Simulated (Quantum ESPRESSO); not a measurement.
**CsCl (Pm-3m): functionals and potentials for phonons**

Aim: how far do the phonons of CsCl (Pm-3m) hang on the functional and the potentials?

Method: DFT LDA, scalar-relativistic, plane waves, PseudoDojo norm-conserving pseudopotentials, in Quantum ESPRESSO 7.5.

## 1. Set-up

It takes space group Pm-3m (No. 221, cubic). The conventional cell has a = 4.123 Å, b = 4.123 Å, c = 4.123 Å, α = 90.00°, β = 90.00°, γ = 90.00°. Nearest to Cs lie 8 Cl at 3.57 Å. Nearest to Cl lie 8 Cs at 3.57 Å. Farther neighbours and most contacts between anions are not listed.

## 2. A first look

Before anything dear is run, a loose run with smearing shows whether this is a metal and how far the cell is from rest.

Input file probe.in:

```
&CONTROL
  calculation = 'scf'
  prefix      = 'x'
  outdir      = './tmp'
  pseudo_dir  = './pseudo'
  tprnfor     = .true.
  tstress     = .true.
  verbosity   = 'high'
/
&SYSTEM
  ibrav       = 1
  celldm(1)   = 7.79134081
  nat         = 2
  ntyp        = 2
  ecutwfc     = 56.0
  occupations = 'smearing'
  smearing    = 'gaussian'
  degauss     = 0.01
/
&ELECTRONS
  conv_thr         = 1.0d-07
  mixing_beta      = 0.7
  electron_maxstep = 100
/
ATOMIC_SPECIES
 Cs    132.9055  Cs.upf
 Cl     35.4500  Cl.upf
ATOMIC_POSITIONS crystal
 Cs     0.000000000   0.000000000   0.000000000
 Cl     0.500000000   0.500000000   0.500000000
K_POINTS automatic
 4 4 4 0 0 0
```

Launch:

```
OMP_NUM_THREADS=1 mpirun -n 4 pw.x -nk 4 -in probe.in > probe.out
```

What it wrote:

```text
[banners, grids, parts of the stress and lines that vanish by symmetry left out]
Program PWSCF v.7.5
     bravais-lattice index     =            1
     lattice parameter (alat)  =       7.7913  a.u.
[...]
kinetic-energy cutoff     =      56.0000  Ry
     charge density cutoff     =     224.0000  Ry
     scf convergence threshold =      1.0E-07
[...]
Exchange-correlation= SLA  PW   NOGX NOGC
                           (   1   4   0   0   0   0   0)
[...]
48 Sym. Ops., with inversion, found
[...]
(     0          1          0      )
                  (     0          0          1      )
[...]
(  0.0000000  1.0000000  0.0000000 )
                  (  0.0000000  0.0000000  1.0000000 )
[...]
(     0         -1          0      )
                  (     0          0          1      )
[...]
(  0.0000000 -1.0000000  0.0000000 )
[...]
(     0          0          1      )
                  (     1          0          0      )
[...]
( -1.0000000  0.0000000  0.0000000 )
                  (  0.0000000  1.0000000  0.0000000 )
[...]
number of k points=    10  Gaussian smearing, width (Ry)=  0.0100
[...]
End of self-consistent calculation
[...]
the Fermi energy is     6.1895 ev
!    total energy              =     -79.96968081 Ry
[...]
convergence has been achieved in   6 iterations
[...]
atom    1 type  1   force =     0.00000000    0.00000000    0.00000000
     atom    2 type  2   force =     0.00000000    0.00000000    0.00000000
[...]
Total force =     0.000000     Total SCF correction =     0.000000
[...]
total   stress  (Ry/bohr**3)                   (kbar)     P=      -21.34
[...]
XML data file, charge density, pseudopotentials, collected wavefunctions

   JOB DONE.
```

Wall time 3.5 s (4 MPI ranks of Intel Xeon at 2.70GHz, shared host).

This step gave:

- volume per atom: 35.04 Å³
- pressure: -2.134 GPa
- gap on the k-mesh: 4.845 eV

A gap of 4.8 eV opens on this mesh, so the crystal is taken as an insulator; the start stands at -2.1 GPa.

## 3. Relaxing the cell and atoms

The relaxation runs at a cutoff a fifth above that of the response, since stress converges more slowly with the basis than frequencies do. Forces and stress are brought to rest with tight thresholds.

Input file relax.in:

```
&CONTROL
  calculation   = 'vc-relax'
  prefix        = 'x'
  outdir        = './tmp'
  pseudo_dir    = './pseudo'
  tprnfor       = .true.
  tstress       = .true.
  forc_conv_thr = 2.0d-05
  etot_conv_thr = 1.0d-07
  nstep         = 40
/
&SYSTEM
  ibrav       = 1
  celldm(1)   = 7.79134081
  nat         = 2
  ntyp        = 2
  ecutwfc     = 67
  occupations = 'fixed'
  nbnd        = 10
/
&ELECTRONS
  conv_thr         = 1.0d-11
  mixing_beta      = 0.7
  electron_maxstep = 100
/
&IONS
/
&CELL
  press_conv_thr = 0.2
/
ATOMIC_SPECIES
 Cs    132.9055  Cs.upf
 Cl     35.4500  Cl.upf
ATOMIC_POSITIONS crystal
 Cs     0.000000000   0.000000000   0.000000000
 Cl     0.500000000   0.500000000   0.500000000
K_POINTS automatic
 6 6 6 0 0 0
```

Launch:

```
OMP_NUM_THREADS=1 mpirun -n 4 pw.x -nk 4 -in relax.in > relax.out
```

What it wrote:

```text
[banners, grids, parts of the stress and lines that vanish by symmetry left out]
[banner, memory and clock lines left out]
Program PWSCF v.7.5

[...]
kinetic-energy cutoff     =      67.0000  Ry
     charge density cutoff     =     268.0000  Ry
     scf convergence threshold =      1.0E-11
[...]
energy convergence thresh.=      1.0E-07
     force convergence thresh. =      2.0E-05
     press convergence thresh. =      2.0E-01
     Exchange-correlation= SLA  PW   NOGX NOGC
                           (   1   4   0   0   0   0   0)
[...]
48 Sym. Ops., with inversion, found
[...]
number of k points=    20
[...]
c_bands:  2 eigenvalues not converged
[...]
End of self-consistent calculation
[...]
highest occupied, lowest unoccupied level (ev):     2.7662    7.6123
!    total energy              =     -79.96978922 Ry
[...]
convergence has been achieved in   9 iterations
[...]
atom    1 type  1   force =     0.00000000    0.00000000    0.00000000
     atom    2 type  2   force =     0.00000000    0.00000000    0.00000000
     Total force =     0.000000     Total SCF correction =     0.000000
[...]
total   stress  (Ry/bohr**3)                   (kbar)     P=      -21.20
[...]
number of bfgs steps    =   0
[...]
CELL_PARAMETERS (alat=  7.79134081)
[...]
ATOMIC_POSITIONS (crystal)
Cs               0.0000000000        0.0000000000        0.0000000000
Cl               0.5000000000        0.5000000000        0.5000000000
[...]
New effective cutoffs (rho, wfc):  269.22   67.45
[...]
End of self-consistent calculation
[...]
highest occupied, lowest unoccupied level (ev):     2.8610    7.7568
!    total energy              =     -79.97049852 Ry
[...]
convergence has been achieved in   7 iterations
[...]
atom    1 type  1   force =     0.00000000    0.00000000    0.00000000
     atom    2 type  2   force =     0.00000000    0.00000000    0.00000000
     Total force =     0.000000     Total SCF correction =     0.000000
[...]
total   stress  (Ry/bohr**3)                   (kbar)     P=      -19.76
[...]
number of bfgs steps    =   1
[...]
WARNING: bfgs curvature condition failed, Theta= 0.865
[...]
CELL_PARAMETERS (alat=  7.79134081)
[...]
ATOMIC_POSITIONS (crystal)
Cs               0.0000000000        0.0000000000        0.0000000000
Cl               0.5000000000        0.5000000000        0.5000000000
[...]
New effective cutoffs (rho, wfc):  272.17   68.19
[...]
End of self-consistent calculation
[...]
highest occupied, lowest unoccupied level (ev):     3.0067    7.9790
!    total energy              =     -79.97145574 Ry
[...]
convergence has been achieved in   8 iterations
[...]
atom    1 type  1   force =     0.00000000    0.00000000    0.00000000
     atom    2 type  2   force =     0.00000000    0.00000000    0.00000000
     Total force =     0.000000     Total SCF correction =     0.000000
[...]
total   stress  (Ry/bohr**3)                   (kbar)     P=      -17.39
[...]
number of bfgs steps    =   2
[...]
CELL_PARAMETERS (alat=  7.79134081)
[...]
ATOMIC_POSITIONS (crystal)
[...]
New effective cutoffs (rho, wfc):  276.67   69.32
[...]
End of self-consistent calculation
[...]
total   stress  (Ry/bohr**3)                   (kbar)     P=       -6.04
[...]
number of bfgs steps    =   4
[...]
CELL_PARAMETERS (alat=  7.79134081)
[...]
ATOMIC_POSITIONS (crystal)
[...]
New effective cutoffs (rho, wfc):  289.35   72.49
[...]
c_bands:  1 eigenvalues not converged
[...]
highest occupied, lowest unoccupied level (ev):     3.8927    8.8809
!    total energy              =     -79.97396212 Ry
[...]
convergence has been achieved in   8 iterations
[...]
atom    1 type  1   force =     0.00000000    0.00000000    0.00000000
     atom    2 type  2   force =     0.00000000    0.00000000    0.00000000
     Total force =     0.000000     Total SCF correction =     0.000000
[...]
total   stress  (Ry/bohr**3)                   (kbar)     P=        0.96
[...]
number of bfgs steps    =   5
[...]
CELL_PARAMETERS (alat=  7.79134081)
[...]
ATOMIC_POSITIONS (crystal)
[...]
New effective cutoffs (rho, wfc):  288.56   72.30
[...]
highest occupied, lowest unoccupied level (ev):     3.8511    8.8463
!    total energy              =     -79.97396738 Ry
[...]
convergence has been achieved in   8 iterations
[...]
atom    1 type  1   force =     0.00000000    0.00000000    0.00000000
     atom    2 type  2   force =     0.00000000    0.00000000    0.00000000
     Total force =     0.000000     Total SCF correction =     0.000000
[...]
total   stress  (Ry/bohr**3)                   (kbar)     P=       -0.05
[...]
number of bfgs steps    =   6
[...]
CELL_PARAMETERS (alat=  7.79134081)
[...]
ATOMIC_POSITIONS (crystal)
[...]
New effective cutoffs (rho, wfc):  288.61   72.31
[...]
End of self-consistent calculation
[...]
highest occupied, lowest unoccupied level (ev):     3.8533    8.8481
!    total energy              =     -79.97396740 Ry
[...]
convergence has been achieved in   5 iterations
[...]
atom    1 type  1   force =     0.00000000    0.00000000    0.00000000
     atom    2 type  2   force =     0.00000000    0.00000000    0.00000000
     Total force =     0.000000     Total SCF correction =     0.000000
[...]
total   stress  (Ry/bohr**3)                   (kbar)     P=       -0.00
[...]
bfgs converged in   8 scf cycles and   7 bfgs steps
[...]
End of BFGS Geometry Optimization
     Final enthalpy           =     -79.9739673982 Ry
     File ./tmp/x.bfgs deleted, as requested
[...]
CELL_PARAMETERS (alat=  7.79134081)
[...]
ATOMIC_POSITIONS (crystal)
Cs               0.0000000000        0.0000000000        0.0000000000
Cl               0.5000000000        0.5000000000        0.5000000000
[...]
Final scf calculation at the relaxed structure.
[...]
kinetic-energy cutoff     =      67.0000  Ry
     charge density cutoff     =     268.0000  Ry
     scf convergence threshold =      1.0E-13
[...]
press convergence thresh. =      2.0E-01
     Exchange-correlation= SLA  PW   NOGX NOGC
                           (   1   4   0   0   0   0   0)
[...]
48 Sym. Ops., with inversion, found
[...]
number of k points=    20
[...]
c_bands:  1 eigenvalues not converged
     c_bands:  2 eigenvalues not converged
     c_bands:  1 eigenvalues not converged
     c_bands:  1 eigenvalues not converged
     c_bands:  1 eigenvalues not converged
[...]
End of self-consistent calculation
[...]
highest occupied, lowest unoccupied level (ev):     3.8533    8.8481
!    total energy              =     -79.97396153 Ry
[...]
convergence has been achieved in  11 iterations
[...]
atom    1 type  1   force =     0.00000000    0.00000000    0.00000000
     atom    2 type  2   force =     0.00000000    0.00000000    0.00000000
     Total force =     0.000000     Total SCF correction =     0.000000
[...]
total   stress  (Ry/bohr**3)                   (kbar)     P=       -0.01
[...]
XML data file, charge density, pseudopotentials, collected wavefunctions
```

Wall time 38 s (4 MPI ranks).

Step by step:

| step | energy less that of the first step (eV) | largest force (eV/Å) | pressure (GPa) | volume (Å³) |
| --- | --- | --- | --- | --- |
| 1 | 0.0000 | 0.0000 | -2.12 | 70.09 |
| 2 | -0.0097 | 0.0000 | -1.98 | 69.33 |
| 3 | -0.0227 | 0.0000 | -1.74 | 68.21 |
| 4 | -0.0387 | 0.0000 | -1.34 | 66.55 |
| 5 | -0.0537 | 0.0000 | -0.60 | 64.11 |
| 6 | -0.0568 | 0.0000 | 0.10 | 62.23 |
| 7 | -0.0568 | 0.0000 | -0.01 | 62.48 |
| 8 | -0.0568 | 0.0000 | 0.00 | 62.47 |
| 9 | -0.0568 | 0.0000 | 0.00 | 62.47 |

| conventional cell, symmetrised | before | after | change |
| --- | --- | --- | --- |
| a (Å) | 4.123 | 3.968 | -3.8 % |
| b (Å) | 4.123 | 3.968 | -3.8 % |
| c (Å) | 4.123 | 3.968 | -3.8 % |
| volume (Å³/atom) | 35.04 | 31.23 | -10.9 % |

Final coordinates:

```xyz
2
Lattice="3.9678 0.0000 0.0000 0.0000 3.9678 0.0000 0.0000 0.0000 3.9678" Properties=species:S:1:pos:R:3 pbc="T T T"
Cs    0.0000    0.0000    0.0000
Cl    1.9839    1.9839    1.9839
```

The last row of the table of steps is pw.x's closing run on a basis chosen anew for the final cell, so its energy can jump.

Read from the output:

- volume per atom: 31.23 Å³
- pressure: -0.001 GPa
- gap on the k-mesh: 4.995 eV

The volume changes by -10.9 % from the cell with which this run began.

## 4. Self-consistent run for the response

Perturbation theory inherits every error of the wavefunctions, so the threshold is set near the limit of the arithmetic. With a gap, occupations are fixed, which also allows the response to an electric field.

Input file scf.in:

```
&CONTROL
  calculation = 'scf'
  prefix      = 'x'
  outdir      = './tmp'
  pseudo_dir  = './pseudo'
  tprnfor     = .true.
  tstress     = .true.
/
&SYSTEM
  ibrav       = 1
  celldm(1)   = 7.49805512
  nat         = 2
  ntyp        = 2
  ecutwfc     = 56.0
  occupations = 'fixed'
  nbnd        = 10
/
&ELECTRONS
  conv_thr         = 1.0d-12
  mixing_beta      = 0.7
  electron_maxstep = 100
/
ATOMIC_SPECIES
 Cs    132.9055  Cs.upf
 Cl     35.4500  Cl.upf
ATOMIC_POSITIONS crystal
 Cs     0.000000000   0.000000000   0.000000000
 Cl     0.500000000   0.500000000   0.500000000
K_POINTS automatic
 6 6 6 0 0 0
```

Launch:

```
OMP_NUM_THREADS=1 mpirun -n 4 pw.x -nk 4 -in scf.in > scf.out
```

What it wrote:

```text
[banners, grids, parts of the stress and lines that vanish by symmetry left out]
[banner, memory and clock lines left out]
Program PWSCF v.7.5

[...]
kinetic-energy cutoff     =      56.0000  Ry
     charge density cutoff     =     224.0000  Ry
     scf convergence threshold =      1.0E-12
[...]
Exchange-correlation= SLA  PW   NOGX NOGC
                           (   1   4   0   0   0   0   0)
[...]
48 Sym. Ops., with inversion, found
[...]
number of k points=    20
[...]
End of self-consistent calculation
[...]
highest occupied, lowest unoccupied level (ev):     3.8536    8.8481
!    total energy              =     -79.97389389 Ry
[...]
convergence has been achieved in   9 iterations
[...]
atom    1 type  1   force =     0.00000000    0.00000000    0.00000000
     atom    2 type  2   force =     0.00000000    0.00000000    0.00000000
     Total force =     0.000000     Total SCF correction =     0.000000
[...]
total   stress  (Ry/bohr**3)                   (kbar)     P=       -0.21
[...]
XML data file, charge density, pseudopotentials, collected wavefunctions
```

It took 4.5 s on 4 MPI ranks.

Read from the output:

```yaml
pressure: -0.021 GPa
```

The cell stands at -0.021 GPa, close enough for phonons.

(Part 1 of 4 ends here.)

[Host names and launcher messages were left out of these logs when they were recorded.]

[Logs are printed without paths, hosts, clocks, repeated set-up lines and the standing remarks that a program may print on its own settings, such as how far it seeks lower states.]

[Hosts, paths, dates, database ids (printed as entryN), source tags and the programs' standing remarks are cut or masked in the printed files.]
